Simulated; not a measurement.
# Angle-resolved view of the (001) face of NaBi (slab Na3Bi2), part 3 of 3

Aim: the bands that angle-resolved photoemission would see on the (001) face of NaBi (slab Na3Bi2), and the vacuum level. Spin–orbit coupling is left out of the bands unless a step names it.

DFT, LDA, plane-wave PAW, default files, scalar-relativistic.

So far, work function, upper face (eV): step 3 (relaxation) 2.90.

## Step 4: Layer-resolved bands, DOS and potential (continued)

From the Fermi level. Planar mean, electrostatic potential against z:

z (Å), planar mean, electrostatic potential (eV) and a bar from the least value:
```
      0.0        2.9 ##############################
      0.5        2.9 ##############################
      1.0        2.9 ##############################
      1.5        2.9 ##############################
      2.0        2.9 ##############################
      2.5        2.9 ##############################
      3.0        2.9 ##############################
      3.5        2.9 ##############################
      4.0        2.9 ##############################
      4.5        2.8 ##############################
      5.0        2.8 ##############################
      5.5        2.7 ##############################
      6.0        2.6 ##############################
      6.5        2.2 #############################
      7.0        1.6 ############################
      7.5        0.3 ##########################
      8.0       -3.4 ####################
      8.5       -6.2 ################
      9.0       -1.1 ########################
      9.5       -0.9 ########################
     10.0       -9.0 ###########
     10.5      -16.3 
     11.0      -10.5 #########
     11.5       -1.1 ########################
     12.0        0.7 ###########################
     12.5       -3.3 ####################
     13.0       -5.7 #################
     13.5       -0.4 #########################
     14.0        0.5 ##########################
     14.5       -5.1 #################
     15.0      -15.3 ##
     15.5      -13.8 ####
     16.0       -3.5 ####################
     16.5       -0.2 #########################
     17.0       -4.1 ###################
     17.5       -5.8 ################
     18.0       -0.8 ########################
     18.5        1.1 ###########################
     19.0        2.0 #############################
     19.5        2.4 #############################
     20.0        2.7 ##############################
     20.5        2.8 ##############################
     21.0        2.8 ##############################
     21.5        2.9 ##############################
     22.0        2.9 ##############################
     22.5        2.9 ##############################
     23.0        2.9 ##############################
     23.5        2.9 ##############################
     24.0        2.9 ##############################
     24.5        2.9 ##############################
     25.0        2.9 ##############################
     25.5        2.9 ##############################
```

Recipe: projected DOS times atomic cross section and asymmetry factor (unpolarised light, 45° from the beam), occupied states only, Fermi edge at 77 K, a Lorentzian width of 0.1 eV growing by 0 eV per eV of binding energy, and a resolution of 0.35 eV. Each atom is damped by exp[−depth/(λ cos θ)], θ = 75° from the normal, λ from the universal curve. Curves are cut 10 eV under the photon energy, above any shell that the free atom's threshold puts out of reach, or at the lower edge of the window: 11.2 eV at 21.2 eV, 27.1 eV at 40.8 eV, 27.1 eV at 1486.7 eV, 27.1 eV at 2150 eV and 27.1 eV at 5414.7 eV. A star in tables and legends marks shells that hold the states left over by the projection (0.4 % of the filled ones), a stand-in for orbitals that the files don't project on. Matrix elements of the solid and inelastic losses aren't modelled, nor non-dipole terms, which matter above 3 keV.

How the area divides among the shells (%):

```
shell  21.2 eV  40.8 eV  1486.7 eV  2150 eV  5414.7 eV
Na 3s      1.7      0.2        0.1      0.1        0.1
Na 2p      0.0     54.9       10.0      5.8        1.7
Bi 6s     11.9      0.1        2.0      2.3        4.2
Bi 6p     86.3      1.2        2.7      3.2        5.3
Bi 5d      0.0     43.4       85.1     88.6       88.6
```

Regions along c: top from 14.7 to 21.7 Å, middle from 11.7 to 14.1 Å.

States with weight above 0.08 nearest the zero at M of the zone, within the window kept, -4.5 to 3.0 eV (levels that the program groups as degenerate share a row):

```
E (eV)  weight, total  weight, top  weight, middle
 -2.78           2.00         0.74            0.18
 -2.65           2.00         0.78            0.11
 -0.21           1.00         0.25            0.33
  0.71           1.00         0.32            0.16
  2.30           1.00         0.33            0.15
  2.65           1.00         0.39            0.07
```

States with weight above 0.08 nearest the zero at Γ of the zone, within the window kept, -4.5 to 3.0 eV (levels that the program groups as degenerate share a row):

```
E (eV)  weight, total  weight, top  weight, middle
 -4.17           1.00         0.26            0.34
 -3.21           1.00         0.36            0.12
 -0.89           1.00         0.42            0.15
 -0.24           1.00         0.43            0.07
  1.80           1.00         0.33            0.15
  2.48           1.00         0.30            0.03
  2.68           2.00         0.74            0.17
  2.79           2.00         0.77            0.11
  2.85           1.00         0.10            0.08
```

States with weight above 0.08 nearest the zero at X of the zone, within the window kept, -4.5 to 3.0 eV (levels that the program groups as degenerate share a row):

```
E (eV)  weight, total  weight, top  weight, middle
 -4.51           1.00         0.36            0.10
 -4.29           1.00         0.39            0.05
 -2.06           1.00         0.25            0.34
 -1.18           1.00         0.33            0.15
  1.23           1.00         0.33            0.27
  1.74           1.00         0.46            0.03
  2.04           1.00         0.42            0.15
  2.59           1.00         0.45            0.05
  2.90           1.00         0.33            0.30
```

The largest force component on a free atom is 0.015 eV/Å, so the atoms are at rest for these settings too. At the Fermi level the DOS is 2.88 states/eV a cell, and on the broadened curves Bi 6p holds 61 % of the total there.

## Step 5: Core holes

System of this step: Na3Bi2. The cell holds 20 atoms: 12 Na and 8 Bi. Its edges and angles: a = 6.810 Å, b = 6.810 Å, c = 25.734 Å, α = 90.0°, β = 90.0°, γ = 90.0°. It derives from NaBi. How the cell was made: not stoichiometric; both faces alike. Regions: L1, 4 atoms (4 Na); L2, 4 atoms (4 Bi); L3, 4 atoms (4 Na); rest, 8 atoms (4 Bi and 4 Na). Vacuum lies along c.

XPS shifts tell sites apart. Each chosen atom gets a core hole in a self-consistent pass of its own, in a cell repeated 2×2×1 to part the hole from its images.

The input, input.yaml:

```yaml
crystal:
  lattice:
    - [6.81040724, 0.0, 0.0]
    - [0.0, 6.81040724, 0.0]
    - [0.0, 0.0, 25.73427724]
  atoms:
    - { symbol: Na, position: [0.25, 0.25, 0.6729855986] }
    - { symbol: Na, position: [0.25, 0.75, 0.6729855986] }
    - { symbol: Na, position: [0.75, 0.25, 0.6729855986] }
    - { symbol: Na, position: [0.75, 0.75, 0.6729855986] }
    - { symbol: Bi, position: [0.5, 0.5, 0.590597775] }
    - { symbol: Bi, position: [0.5, 1.0, 0.590597775] }
    - { symbol: Bi, position: [1.0, 0.5, 0.590597775] }
    - { symbol: Bi, position: [1.0, 1.0, 0.590597775] }
    - { symbol: Na, position: [0.25, 0.25, 0.5] }
    - { symbol: Na, position: [0.25, 0.75, 0.5] }
    - { symbol: Na, position: [0.75, 0.25, 0.5] }
    - { symbol: Na, position: [0.75, 0.75, 0.5] }
    - { symbol: Bi, position: [0.5, 0.5, 0.409402225] }
    - { symbol: Bi, position: [0.5, 1.0, 0.409402225] }
    - { symbol: Bi, position: [1.0, 0.5, 0.409402225] }
    - { symbol: Bi, position: [1.0, 1.0, 0.409402225] }
    - { symbol: Na, position: [0.25, 0.25, 0.3270144014] }
    - { symbol: Na, position: [0.25, 0.75, 0.3270144014] }
    - { symbol: Na, position: [0.75, 0.25, 0.3270144014] }
    - { symbol: Na, position: [0.75, 0.75, 0.3270144014] }
kpoints:
  mp_grid: { grid: [6, 6, 1] }
scf:
  occupations: { method: fermi_dirac, width: 0.05 }
  n_extra_bands: 8
hamiltonian:
  xc: lda
  pseudopotentials: { kind: paw }
output:
  forces: true
  write_potential: true
  volumetric_format: []
  core_levels:
    shells: { Na: "1s", Bi: "4f" }
    counted_from: fermi_level
    add_spin: false
```

Command:

```sh
$ dft run input.yaml --threads 2 --pin off --max-ram 4096MiB --backend cpu --events-out ev --progress --plain --runs-dir out
```

Numbers of over 12 decimals in the logs are rounded to 6 here.

What it wrote:

```text
[...]
Crystal: 20 atoms, lattice volume = 1193.598 Å³
Basis set: ecut = 420 eV, 23371 PW (Γ)
Bands: 122, of which v1, the nominal top of the filled ones, is band 114 counted from 1 (113 counted from 0)
Symmetry: 64 space group operations
[...]
k-points: 10 of 36
[...]
SCF iter   1: F=—  HF=-114290.372625 eV  |F-HF|=—  |Δ(HF+E_count)|=         —  Δρ=4.59e-3  dr2=3.87e-1  ethr=1.77e-3  ⟨swp⟩=7.5  Hψ=4855  notcnv=0
[...]
SCF iter   8: F=-114290.280280 eV  HF=-114290.280280 eV  |F-HF|=2.18e-8  |Δ(HF+E_count)|=   3.29e-8  Δρ=1.72e-6  dr2=4.13e-8  ethr=4.39e-11  ⟨swp⟩=9.9  Hψ=9448  notcnv=0
SCF 1 converged in 8 iterations: F = -114290.280280 eV  dr2 = 4.13e-8
[...]
── core hole 1/3: 1s of Na 0 ──
── 1s of Na 0: 1063.964 eV over the cell without the hole, in 12 iterations ──
── core hole 2/3: 4f of Bi 4 ──
── 4f of Bi 4: 157.275 eV over the cell without the hole, in 12 iterations ──
── core hole 3/3: 1s of Na 8 ──
── 1s of Na 8: 1063.845 eV over the cell without the hole, in 12 iterations ──
SCF converged after 8 iterations
Free energy (F): -114290.280280 eV
[...]
Internal energy: -114290.180498 eV  (E = F + TS)
E sigma→0 (E₀):  -114290.230389 eV
Entropy (-TS):   -0.099782 eV (-4.989 meV/atom)
Fermi energy:    1.741547 eV
[...]
--- Forces (eV/Å), atoms counted from 1 ---
  atom   1  Na    -0.00000000    -0.00000000     0.01497945
  atom   2  Na    -0.00000000     0.00000000     0.01497945
  atom   3  Na     0.00000000    -0.00000000     0.01497945
  atom   4  Na     0.00000000    -0.00000000     0.01497945
  atom   5  Bi     0.00000000     0.00000000     0.00508154
  atom   6  Bi     0.00000000     0.00000000     0.00508154
  atom   7  Bi    -0.00000000    -0.00000000     0.00508154
  atom   8  Bi    -0.00000000    -0.00000000     0.00508154
  atom   9  Na     0.00000000     0.00000000    -0.00000000
  atom  10  Na     0.00000000     0.00000000     0.00000000
  atom  11  Na     0.00000000     0.00000000    -0.00000000
  atom  12  Na     0.00000000     0.00000000    -0.00000000
  atom  13  Bi     0.00000000     0.00000000    -0.00508154
  atom  14  Bi    -0.00000000     0.00000000    -0.00508154
  atom  15  Bi    -0.00000000     0.00000000    -0.00508154
  atom  16  Bi    -0.00000000    -0.00000000    -0.00508154
  atom  17  Na     0.00000000    -0.00000000    -0.01497945
  atom  18  Na     0.00000000    -0.00000000    -0.01497945
  atom  19  Na    -0.00000000    -0.00000000    -0.01497945
  atom  20  Na    -0.00000000     0.00000000    -0.01497945
  max |Σ_I F_I| component: 3.47e-18 eV/Å
--- Band table (eV; the first three rows and the last of 10) ---
  k-point 0: bands = [... 110 lower, 0.8569, 1.5038, 1.5351, 2.4493, 2.9720, 2.9720, 3.4814, 3.4814, ... 4 higher]
  k-point 1: bands = [... 110 lower, 0.9353, 1.3251, 1.5845, 2.2373, 2.9140, 3.0597, 3.2780, 3.3083, ... 4 higher]
  k-point 2: bands = [... 110 lower, 0.8911, 1.0770, 1.6996, 1.7769, 1.7890, 1.9764, 2.2858, 2.7645, ... 4 higher]
  k-point 9: bands = [... 110 lower, 0.7947, 0.7947, 0.8233, 0.8233, 0.8233, 0.8233, 0.9759, 0.9759, ... 4 higher]
--- Core levels from the Fermi level (as output.core_levels.counted_from types it; a hole's nearest image at 6.8 Å) ---
  the holes have no spin, as output.core_levels.add_spin types it
  atom         alike  shell      binding/eV   shift/eV difference/eV images/eV   SCF
  Na 0             8     1s        1063.964     +0.000      1063.964         –    12
  Bi 4             8     4f         157.275     +0.000       157.275         –    12
  Na 8             4     1s        1063.845     -0.119      1063.845         –    12
  the dataset of Na with a 1s hole: scattering error 0.043 eV (0.000 eV in the local channel); free atom: scalar-relativistic, large and small components
  the dataset of Bi with a 4f hole: scattering error 0.004 eV; free atom: scalar-relativistic, large and small components
  the two lines of Bi's 4f: 4f5/2 +3.001 eV and 4f7/2 -2.251 eV off its levels, 3 : 4 in strength
```

It took 1.7 min on 2 threads of AMD EPYC 9R45, shared host; peak memory 2.5 GiB.

Numbers from this step:

- free energy: -114290.2803 eV
- energy at zero smearing: -114290.2304 eV
- smearing term TS: 0.09978 eV
- symmetry operations: 64

Each level is the free energy with the hole less that without it. The electron goes to the Fermi level, so the difference is a binding energy from E_F. The hole's nearest image is 6.8 Å away, and the holes carry no spin, so absolute levels are rough.

```
atom   region  shell  level (eV)  shift (eV)  potential at nucleus, shift (V)     j lines (eV)                 doubts
 Na1  layer 1     1s     1063.96       +0.12                            +0.53                -  dataset error 0.04 eV
 Bi5  layer 2     4f      157.28           -                            +0.00  160.28 / 155.02                      -
 Na9  layer 3     1s     1063.84       +0.00                            +0.00                -  dataset error 0.04 eV
```

Levels of p, d and f shells are means over their two j lines, weighted by degeneracy; the splitting comes from the atom's own solve. Shifts count from the last listed atom of each element. A higher potential at the nucleus binds core electrons more tightly, so that column is a rough initial-state shift.

The Na 1s lines of the listed atoms alone (other atoms of the cell aren't counted), as Gaussians 0.8 eV wide, no depth weighting. Table of intensity by Na 1s level; read off at these points:

```
Na 1s level (eV)  intensity (%)
          1062.4        0.00728
          1062.5         0.0248
          1062.6         0.0779
          1062.7          0.224
          1062.8          0.592
          1062.9           1.44
          1063.0           3.22
          1063.1           6.60
          1063.2           12.4
          1063.3           21.6
          1063.4           34.4
          1063.5           50.3
          1063.6           67.8
          1063.7           83.9
          1063.8           95.5
          1063.9            100
          1064.0           96.2
          1064.1           85.1
          1064.2           69.3
          1064.3           51.8
          1064.4           35.6
          1064.5           22.5
          1064.6           13.1
          1064.7           6.99
          1064.8           3.43
          1064.9           1.55
          1065.0          0.642
          1065.1          0.244
          1065.2         0.0855
          1065.3         0.0275
          1065.4        0.00811
```

## Step 6: What came out

| Property | Result |
| --- | --- |
| work function | 2.87 eV |
| states held at the top | 1.74 eV at X (46 % on each face); 2.59 eV at X (45 % on each face); -2.65 eV at M (39 % on each face); 2.79 eV at Γ (38 % on each face) |
| Na core shifts among the listed atoms, from the last listed one | +0.00 to +0.12 eV |

What this shows: The Fermi level of the (001) face of NaBi (slab Na3Bi2) lies 2.87 eV below the vacuum. 4 levels of weight over 0.3 between −3.0 and 3.0 eV at the labelled points keep to the outer layers (over 36 % in the top region, under 6 % in the middle), as surface states do (in so thin a slab a quantum-well level with a node in the middle can look the same); of these the nearest to the zero is at 1.74 eV (X), an empty state that only inverse or two-photon photoemission would see. Core shifts: Na +0.00 to +0.12 eV. At 21.2 eV the valence spectrum has its highest listed peaks within 10.8 eV at 1.5 eV (Bi 6p), 2.8 eV (Bi 6p), 3.9 eV (Bi 6p) and 10.6 eV (Bi 6s). At 1486.7 eV the valence spectrum has its highest listed peaks within 13 eV at 1.5 eV (Bi 6p), 2.8 eV (Bi 6p), 3.9 eV (Bi 6p) and 10.6 eV (Bi 6s), and the deeper Bi 5d line at 22.4 eV is higher still (without the spin–orbit splitting that a measurement shows). The shell named is the one with most of the intensity, cross sections included, not always the one with most states there. The structure comes from a computed Materials Project entry, not from a measurement. Semilocal functionals put filled localised shells such as Bi 5d too near the top of the filled states. Small or evenly spaced maxima in the DOS and spectra can be ripples of the k-mesh or the slab's few quantum-well levels. Spin–orbit coupling is left out, which matters for the heavy atoms here. The slab's own atoms span 8.9 Å, so bulk bands appear as a few quantum-well levels, and states of the two faces can mix.

[Logs are printed without paths, hosts, clocks, repeated set-up lines and the standing remarks that a program may print on its own settings, such as how far it seeks lower states.]

[Hosts, paths, dates, database ids (printed as entryN), source tags and the programs' standing remarks are cut or masked in the printed files.]

[Maps of the electrostatic potential energy from the program leave out the sawtooth potential of an applied field or a dipole correction, so their vacuum need not be flat; work functions include it.]
